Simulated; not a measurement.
**How many bands does the GW gap of KMgH3 (Pm-3m) need?**

Aim: see how the G0W0 gap of KMgH3 (Pm-3m) on LDA moves with empty bands and screening cutoff, and what each rung costs.

Main program and level: unnamed code; G0W0 on LDA, plane waves, PAW.

## (1) Set-up

It takes space group Pm-3m (No. 221, cubic). The conventional cell has a = 4.025 Å, b = 4.025 Å, c = 4.025 Å, α = 90.00°, β = 90.00°, γ = 90.00°. K has 12 H at 2.85 Å nearest. Nearest to Mg lie 6 H at 2.01 Å. Nearest to H lie 2 Mg at 2.01 Å and 8 H at 2.85 Å and 4 K at 2.85 Å. Farther neighbours are not listed.

The cell and positions come from the Crystallography Open Database and are kept as given unless a step says otherwise. The default PAW set here is soft_2. Its files were made with PBE.

## (2) 68 empty bands, screening to 60 eV

Now the one-shot GW correction: screening in the RPA, then the self-energy of the levels asked for.

input.yaml reads:

```yaml
crystal:
  lattice:
    - [4.025, 0.0, 0.0]
    - [0.0, 4.025, 0.0]
    - [0.0, 0.0, 4.025]
  atoms:
    - { symbol: K, position: [0.0, 0.0, 0.0] }
    - { symbol: Mg, position: [0.5, 0.5, 0.5] }
    - { symbol: H, position: [0.0, 0.5, 0.5] }
    - { symbol: H, position: [0.5, 0.0, 0.5] }
    - { symbol: H, position: [0.5, 0.5, 0.0] }
kpoints:
  mp_grid: { grid: [4, 4, 4] }
hamiltonian:
  xc: lda
scf:
  occupations: { method: fixed }
gw:
  n_empty_bands: 68
  ecut_chi: 60
  qp_bands: [v2, c2]
  qp_kpoints: band_edges
  screening: { model: contour_deformation }
```

Run with:

```sh
> dft run input.yaml --threads 3 --pin off --max-ram 92160MiB --backend cuda --events-out ev --progress --plain --runs-dir out --devices 1 --max-vram 13GiB
```

Numbers of over 12 decimals in the logs are rounded to 6 here.

The program printed:

```text
GPUs: using 1 of 1 available (devices: 1).
Engine: dft, x86_64-unknown-linux-gnu
Pseudopotentials: kind: paw
Pseudopotential: K, paw, valence charge 9, recommended cutoff 420 eV (normal), K.paw
Pseudopotential: Mg, paw, valence charge 10, recommended cutoff 420 eV (normal), Mg.paw
Pseudopotential: H, paw, valence charge 1, recommended cutoff 420 eV (normal), H.paw
Functional definition: SPW92
  exchange = slater_x
  correlation = pw_c
device memory: the entry about to start is reckoned to put 0.5 GiB on a device that reports 50.3 GiB free (of which the cap on the GPU budget leaves the run 13.0 GiB)
GPU FFT provider: cuFFT
GPU libraries: cuBLAS 13.8.2, cuFFT 12.4.0, cuSOLVER 12.3.4
Crystal: 5 atoms, lattice volume = 65.208 Å³
Basis set: ecut = 420 eV, 1309 PW (Γ)
Bands: 16, of which v1, the nominal top of the filled ones, is band 11 counted from 1 (10 counted from 0)
Symmetry: 48 space group operations
Space group: Pm-3m (ITA 221), of the structure as read, at distance tolerance 4.0e-5 Å
k-points: 10 of 64
Non-local potential: K, projectors of the file, l = 0: 3, l = 1: 2, l = 2: 2
Non-local potential: Mg, projectors of the file, l = 0: 3, l = 1: 2, l = 2: 1
Non-local potential: H, projectors of the file, l = 0: 2, l = 1: 1
PAW form: soft (Blöchl's): semilocal exchange-correlation on the pseudo side does not see the compensation charge
PAW frozen core: K, regenerated for the run's functional, and the local potential with it (the file was generated under x = pbe(κ = 0.804, μ = 0.219515), c = pbe(β = 0.066725))
PAW frozen core: Mg, regenerated for the run's functional, and the local potential with it (the file was generated under x = pbe(κ = 0.804, μ = 0.219515), c = pbe(β = 0.066725))
PAW one-centre angular grid: K, 110 points (default); XC on 64 Gauss nodes
PAW one-centre angular grid: Mg, 110 points (default); XC on 64 Gauss nodes
PAW one-centre angular grid: H, 110 points (default); XC on 64 Gauss nodes
Initial density: superposition of atomic densities (neutral atoms: chi_scale 0, normalization atom), corrected by the library's trained network
Initial wavefunctions: pseudopotential atomic-orbital guess
GPU buffer pool allocated for 19683 grid points (all kernels)
GPU transforms: local potential and band sums: pruned to the plane-wave sphere, on 27×27×27
Functional: x = slater, c = lda
SCF iter   1: F=—  HF=-3446.312682 eV  |F-HF|=—  |Δ(HF+E_count)|=         —  Δρ=1.16e-2  dr2=6.48e-2  ethr=1.77e-3  ⟨swp⟩=4.5  Hψ=744  notcnv=0  defer=21
preconditioner: auto → Resta (q_TF=auto, 2.276 Å⁻¹)  ε∞=2.4  [insulator: Δε(μ)=1.909 eV  Ē_g=13.402 eV  n_scr=18 (ndim 8)  ℏωp=15.9 eV  f_vac=0.000  ε∞_Penn≈2.4]
SCF iter   2: F=—  HF=-3446.289716 eV  |F-HF|=—  |Δ(HF+E_count)|=   2.30e-2  Δρ=5.02e-3  dr2=1.28e-2  ethr=2.94e-4  ⟨swp⟩=1.5  Hψ=245  notcnv=0  defer=22
SCF iter   3: F=—  HF=-3446.284713 eV  |F-HF|=—  |Δ(HF+E_count)|=   5.00e-3  Δρ=4.01e-4  dr2=5.94e-5  ethr=5.84e-5  ⟨swp⟩=2.0  Hψ=215  notcnv=0  defer=23
SCF iter   4: F=—  HF=-3446.284726 eV  |F-HF|=—  |Δ(HF+E_count)|=   1.29e-5  Δρ=8.65e-5  dr2=2.87e-6  ethr=2.70e-7  ⟨swp⟩=2.5  Hψ=254  notcnv=0  defer=19
SCF iter   5: F=—  HF=-3446.284725 eV  |F-HF|=—  |Δ(HF+E_count)|=   4.55e-7  Δρ=1.52e-5  dr2=1.15e-7  ethr=1.30e-8  ⟨swp⟩=2.8  Hψ=289  notcnv=0  defer=16
SCF iter   6: F=-3446.284725 eV  HF=-3446.284725 eV  |F-HF|=1.33e-9  |Δ(HF+E_count)|=   7.48e-8  Δρ=2.37e-6  dr2=4.55e-9  ethr=4.55e-10  ⟨swp⟩=6.3  Hψ=691  notcnv=0
SCF 1 converged in 6 iterations: F = -3446.284725 eV  dr2 = 4.55e-9
  greatest PAW one-centre occupation: 1.000 electrons in one spin orbital (limit 2), on the Mg atom at site 1 (counted from 0), in its partial waves of l = 0
device memory: the entry about to start is reckoned to put 0.6 GiB on a device that reports 50.3 GiB free (of which the cap on the GPU budget leaves the run 13.0 GiB)
NSCF: frozen V_eff on 10 k-points, pencils in batches of 32, up to order 64
the band table was solved once the SCF had ended and its energy, with any forces and stress, was formed, with the checks that follow a solve (860 applications of the Hamiltonian). They found nothing against the state; the energy, forces and stress were not computed again (output.eigenvalues in the input reference)
device memory: the entry about to start is reckoned to put 1.5 GiB on a device that reports 50.3 GiB free (of which the cap on the GPU budget leaves the run 13.0 GiB)
NSCF: frozen V_eff on 10 k-points
G₀W₀ screening: q 1/10
[... further progress lines ...]
SCF converged after 6 iterations
Free energy (F): -3446.284725 eV
Harris-Foulkes:  -3446.284725 eV  (|F-HF|=1.33e-9)
Internal energy: -3446.284725 eV  (E = F + TS)
E sigma→0 (E₀):  -3446.284725 eV
Fermi energy:    2.974988 eV
--- Per-component energies (eV) ---
  E_band       = -474.808411
  E_kinetic    = 369.130125
  E_local      = -2262.697483  (includes V_loc(G=0)·N_el)
  E_nonlocal   = 115.226893
  E_hartree    = 799.843932
  E_xc         = -188.213339
  E_vxc        = -235.487970  (∫ρ·V_xc dr)
  E_paw        = -1015.103298  (= ΣΔE_a)
  E_vpaw       = -60.665577  (= ΣTr[D̂ρ^β])
  E_aug_tail   = -0.003154  (compensation charges beyond the density's cutoff)
  E_ewald      = -1264.876380
  E_core_change = 0.407979  (= ΣΔE_core)
  E_smearing   = -0.000000  (= −TS)
  E_closure    = -0.000000  (closes the sum)
  Σ components = -3446.284725   (vs F -3446.284725, Δ=0.00e0)
--- Band table (eV; the first three rows and the last of 10) ---
  k-point 0: bands = [... 7 lower, -9.4532, -2.6506, 2.4810, 2.4810, 8.4659, 8.4659, 8.4659, 10.8138, ... 1 higher]
  k-point 1: bands = [... 7 lower, -9.4424, -2.0673, 1.5448, 2.7071, 8.2559, 8.2559, 8.9244, 9.5187, ... 1 higher]
  k-point 2: bands = [... 7 lower, -9.4315, -0.9549, 0.1003, 2.9750, 8.0348, 8.0348, 8.5165, 10.2954, ... 1 higher]
  k-point 9: bands = [... 7 lower, -9.5975, 0.8149, 0.8149, 0.8149, 5.0317, 8.3310, 8.3310, 8.3310, ... 1 higher]
--- G₀W₀: contour deformation, 6 samples at zero and on the imaginary axis and 1 off it, 64 q-points, 68 empty bands' worth ---
  eigenvalues of the whole cell's RPA ε∞ on this k-mesh (on a slab, of 1 + 4πα/V) = 3.5634, 3.5634, 3.5634; static W/v taken at q = 0 is 0.280628
  bands read: the sum over 79 bands ends inside a degenerate multiplet in 2 slots, whose members it reads at an even weight; the widest, k=9: bands 79 to 81 (counted from 1) at 1/3 each
  gw.qp_kpoints: band_edges: 7 of 10 stored k-points solved, in 1 pass; an edge of the gap read off the rows below is read off those points alone
    valence top: of the k-points left out ik 4 came nearest to being solved in a further pass, in band 11 (counted from 1, as in the quasiparticle table): it holds the edge there only if its correction is more favourable than any solved in that band by at least 0.897 eV; those differ by 0.096 eV
    conduction bottom: of the k-points left out ik 7 came nearest to being solved in a further pass, in band 12 (counted from 1, as in the quasiparticle table): it holds the edge there only if its correction is more favourable than any solved in that band by at least 1.873 eV; those differ by 0.266 eV
    ik  band        ε_KS         Σx   Σc(E_QP)       V_xc       Z   E_QP_lin       E_QP  E_QP is
     0    10      2.4810   -13.9904     2.2530   -10.6784  0.7682     1.4042     1.4221  root
     0    11      2.4810   -13.9904     2.2530   -10.6784  0.7682     1.4042     1.4221  root
     0    12      8.4659    -4.8888    -3.8966    -9.8045  0.7944     9.5018     9.4849  root
     0    13      8.4659    -4.8888    -3.8966    -9.8045  0.7944     9.5018     9.4849  root
     1    10      1.5448   -14.3132     2.4878   -10.7406  0.7584     0.4378     0.4600  root
     1    11      2.7071   -14.0955     2.2099   -10.8232  0.7700     1.6277     1.6449  root
     1    12      8.2559    -4.8110    -3.9394    -9.9117  0.7974     9.4386     9.4170  root
     1    13      8.2559    -4.8110    -3.9394    -9.9117  0.7974     9.4386     9.4170  root
     2    10      0.1003   -14.3184     2.9320   -10.2708  0.7348    -1.0471    -1.0153  root
     2    11      2.9750   -14.3176     2.2055   -11.0310  0.7712     1.8770     1.8940  root
     2    12      8.0348    -4.7188    -3.9496    -9.9323  0.8011     9.3238     9.2986  root
     2    13      8.0348    -4.7188    -3.9496    -9.9323  0.8011     9.3238     9.2986  root
     5    10      0.9837   -15.1687     2.8118   -11.2023  0.7500    -0.1990    -0.1710  root
     5    11      0.9837   -15.1687     2.8118   -11.2023  0.7500    -0.1990    -0.1710  root
     5    12      6.2398    -4.0155    -3.6410    -8.6547  0.8174     7.2503     7.2380  root
     5    13      8.9889    -5.9797    -3.9260   -10.9723  0.7749    10.0805    10.0554  root
     6    10      1.6157   -14.4737     2.5222   -10.8436  0.7585     0.4851     0.5078  root
     6    11      1.6157   -14.4737     2.5222   -10.8436  0.7585     0.4851     0.5078  root
     6    12      6.4085    -4.9155    -3.6061    -9.5443  0.8096     7.4443     7.4311  root
     6    13      8.9467    -4.2802    -4.0979    -9.6988  0.7990    10.2990    10.2673  root
     8    10      0.9006   -14.8701     2.8115   -10.9089  0.7482    -0.2776    -0.2490  root
     8    11      0.9006   -14.8701     2.8115   -10.9089  0.7482    -0.2776    -0.2490  root
     8    12      6.4846    -5.9341    -3.5147   -10.4479  0.7990     7.4967     7.4837  root
     8    13      7.0971    -4.2349    -3.7426    -8.9923  0.8115     8.1261     8.1119  root
     9    10      0.8149   -14.5659     2.8107   -10.6111  0.7461    -0.3582    -0.3292  root
     9    11      0.8149   -14.5659     2.8107   -10.6111  0.7461    -0.3582    -0.3292  root
     9    12      5.0317    -5.8914    -3.3320   -10.2290  0.8076     6.0482     6.0372  root
     9    13      8.3310    -4.4530    -3.8592    -9.2929  0.8000     9.3277     9.3117  root
```

Run time: 4.1 s. Hardware: 1 × NVIDIA H100 80GB HBM3 (shared by 6 runs) with 3 threads of AMD EPYC 7R13 (Zen 3), shared host; peak memory 0.99 GiB.

The column dr2 measures how far the density is from self-consistency, as an energy; F and HF (Harris–Foulkes) agree once it is small.

Numbers from this step:

```yaml
bands_summed: 79
rpa_eps_infinity_on_this_mesh_eigenvalues: 3.563, 3.563, 3.563
plane_waves_in_the_screening_matrix: 81
q_points_in_the_mesh: 64
g0w0_gap_on_the_mesh: 4.143 eV
k_of_the_valence_top: 0, 0, -0.5
k_of_the_conduction_bottom: -0.5, -0.5, -0.5
starting_gap_on_the_mesh: 2.057 eV
z_at_the_valence_top: 0.7712
z_at_the_conduction_bottom: 0.8076
least_direct_g0w0_gap_on_the_computed_points: 6.366 eV
```

The gap on the mesh goes from 2.06 eV to 4.14 eV, a correction of +2.09 eV. Between the two edge states, bare exchange in place of the xc potential would open the gap by 7.62 eV, and correlation takes back 5.54 eV.

## (3) 194 empty bands, screening to 120 eV

Bands and screening cutoff are moved together, since each hides the error of the other.

input.yaml, as its differences from that of step 2:

```diff
@@ -18,4 +18,4 @@
 gw:
-  n_empty_bands: 68
-  ecut_chi: 60
+  n_empty_bands: 194
+  ecut_chi: 120
   qp_bands: [v2, c2]
```

The program printed:

```text
GPUs: using 1 of 1 available (devices: 1).
[...]
GPU FFT provider: cuFFT
GPU libraries: cuBLAS 13.8.2, cuFFT 12.4.0, cuSOLVER 12.3.4
Crystal: 5 atoms, lattice volume = 65.208 Å³
Basis set: ecut = 420 eV, 1309 PW (Γ)
Bands: 16, of which v1, the nominal top of the filled ones, is band 11 counted from 1 (10 counted from 0)
Symmetry: 48 space group operations
[...]
k-points: 10 of 64
[...]
GPU buffer pool allocated for 19683 grid points (all kernels)
[...]
SCF iter   1: F=—  HF=-3446.312682 eV  |F-HF|=—  |Δ(HF+E_count)|=         —  Δρ=1.16e-2  dr2=6.48e-2  ethr=1.77e-3  ⟨swp⟩=4.5  Hψ=744  notcnv=0  defer=21
[...]
SCF iter   6: F=-3446.284725 eV  HF=-3446.284725 eV  |F-HF|=1.33e-9  |Δ(HF+E_count)|=   7.48e-8  Δρ=2.37e-6  dr2=4.55e-9  ethr=4.55e-10  ⟨swp⟩=6.3  Hψ=691  notcnv=0
SCF 1 converged in 6 iterations: F = -3446.284725 eV  dr2 = 4.55e-9
[...]
NSCF: frozen V_eff on 10 k-points, pencils in batches of 32, up to order 64
[...]
NSCF: frozen V_eff on 10 k-points
G₀W₀ screening: q 1/10
[... further progress lines ...]
SCF converged after 6 iterations
Free energy (F): -3446.284725 eV
[...]
Internal energy: -3446.284725 eV  (E = F + TS)
E sigma→0 (E₀):  -3446.284725 eV
Fermi energy:    2.974988 eV
[...]
--- Band table (eV; the first three rows and the last of 10) ---
  k-point 0: bands = [... 7 lower, -9.4532, -2.6506, 2.4810, 2.4810, 8.4659, 8.4659, 8.4659, 10.8138, ... 1 higher]
  k-point 1: bands = [... 7 lower, -9.4424, -2.0673, 1.5448, 2.7071, 8.2559, 8.2559, 8.9244, 9.5187, ... 1 higher]
  k-point 2: bands = [... 7 lower, -9.4315, -0.9549, 0.1003, 2.9750, 8.0348, 8.0348, 8.5165, 10.2954, ... 1 higher]
  k-point 9: bands = [... 7 lower, -9.5975, 0.8149, 0.8149, 0.8149, 5.0317, 8.3310, 8.3310, 8.3310, ... 1 higher]
[...]
0    10      2.4810   -13.9904     1.9874   -10.6784  0.7639     1.1277     1.1564  root
     0    11      2.4810   -13.9904     1.9874   -10.6784  0.7639     1.1277     1.1564  root
     0    12      8.4659    -4.8888    -4.0236    -9.8045  0.7937     9.3707     9.3579  root
     0    13      8.4659    -4.8888    -4.0236    -9.8045  0.7937     9.3707     9.3579  root
     1    10      1.5448   -14.3132     2.2647   -10.7406  0.7549     0.2035     0.2368  root
     1    11      2.7071   -14.0955     1.9304   -10.8232  0.7655     1.3372     1.3653  root
     1    12      8.2559    -4.8110    -4.0729    -9.9117  0.7966     9.3003     9.2835  root
     1    13      8.2559    -4.8110    -4.0729    -9.9117  0.7966     9.3003     9.2835  root
[...]
9    10      0.8149   -14.5659     2.6067   -10.6111  0.7430    -0.5746    -0.5333  root
     9    11      0.8149   -14.5659     2.6067   -10.6111  0.7430    -0.5746    -0.5333  root
     9    12      5.0317    -5.8914    -3.4798   -10.2290  0.8073     5.8972     5.8895  root
     9    13      8.3310    -4.4530    -3.9930    -9.2929  0.7988     9.1896     9.1779  root
```

Wall time 6.9 s (1 × NVIDIA H100 80GB HBM3 (shared by 6 runs) with 3 threads); peak memory 1.1 GiB; 8.5 s of CPU time.

Numbers from this step:

- bands summed: 205
- RPA ε∞ on this mesh (eigenvalues): 3.566, 3.566, 3.566
- plane waves in the screening matrix: 179
- q-points in the mesh: 64
- G0W0 gap on the mesh: 4.294 eV
- k of the valence top: 0, 0, -0.5
- k of the conduction bottom: -0.5, -0.5, -0.5
- starting gap on the mesh: 2.057 eV
- Z at the valence top: 0.7663
- Z at the conduction bottom: 0.8073
- least direct G0W0 gap on the computed points: 6.423 eV

Against the run with 4×4×4 mesh, 68 empty bands, screening to 60 eV, the gap moves by +0.15 eV.

## (4) 418 empty bands, screening to 200 eV

input.yaml, as its differences from that of step 3:

```diff
@@ -18,4 +18,4 @@
 gw:
-  n_empty_bands: 194
-  ecut_chi: 120
+  n_empty_bands: 418
+  ecut_chi: 200.0
   qp_bands: [v2, c2]
```

The program printed:

```text
GPUs: using 1 of 1 available (devices: 1).
[...]
GPU FFT provider: cuFFT
GPU libraries: cuBLAS 13.8.2, cuFFT 12.4.0, cuSOLVER 12.3.4
Crystal: 5 atoms, lattice volume = 65.208 Å³
Basis set: ecut = 420 eV, 1309 PW (Γ)
Bands: 16, of which v1, the nominal top of the filled ones, is band 11 counted from 1 (10 counted from 0)
Symmetry: 48 space group operations
[...]
k-points: 10 of 64
[...]
1    13      8.2559    -4.8110    -4.1094    -9.9117  0.7962     9.2626     9.2471  root
[...]
9    10      0.8149   -14.5659     2.5334   -10.6111  0.7423    -0.6529    -0.6066  root
     9    11      0.8149   -14.5659     2.5334   -10.6111  0.7423    -0.6529    -0.6066  root
     9    12      5.0317    -5.8914    -3.5050   -10.2290  0.8070     5.8715     5.8642  root
     9    13      8.3310    -4.4530    -4.0479    -9.2929  0.7984     9.1332     9.1230  root
[key lines of the parts left out:]
SCF converged after 6 iterations
Free energy (F): -3446.284725 eV
Fermi energy:    2.974988 eV
```

Wall time 14 s (1 × NVIDIA H100 80GB HBM3 (shared by 6 runs) with 3 threads); peak memory 1.4 GiB; 12 s of CPU time.

This step gave:

```yaml
bands_summed: 429
rpa_eps_infinity_on_this_mesh_eigenvalues: 3.566, 3.566, 3.566
plane_waves_in_the_screening_matrix: 437
g0w0_gap_on_the_mesh: 4.381 eV
k_of_the_valence_top: 0, 0, -0.5
k_of_the_conduction_bottom: -0.5, -0.5, -0.5
starting_gap_on_the_mesh: 2.057 eV
least_direct_g0w0_gap_on_the_computed_points: 6.471 eV
```

Against the run with 4×4×4 mesh, 194 empty bands, screening to 120 eV, the gap moves by +0.09 eV.

[end of part 1 of 2]

[Paths, hosts, dates, memory and timing lines, banners, echoed tables and standing remarks are left out of the program output.]

[Logs are printed without paths, hosts, clocks, repeated set-up lines and the standing remarks that a program may print on its own settings, such as how far it seeks lower states.]

[Runs of the session that timed out or met a known fault of the program may be left out.]

[Cells called generated may have been cut or substituted from an entry of the Crystallography Open Database or the Materials Project.]

[Hosts, paths, dates, database ids (printed as entryN), source tags and the programs' standing remarks are cut or masked in the printed files.]
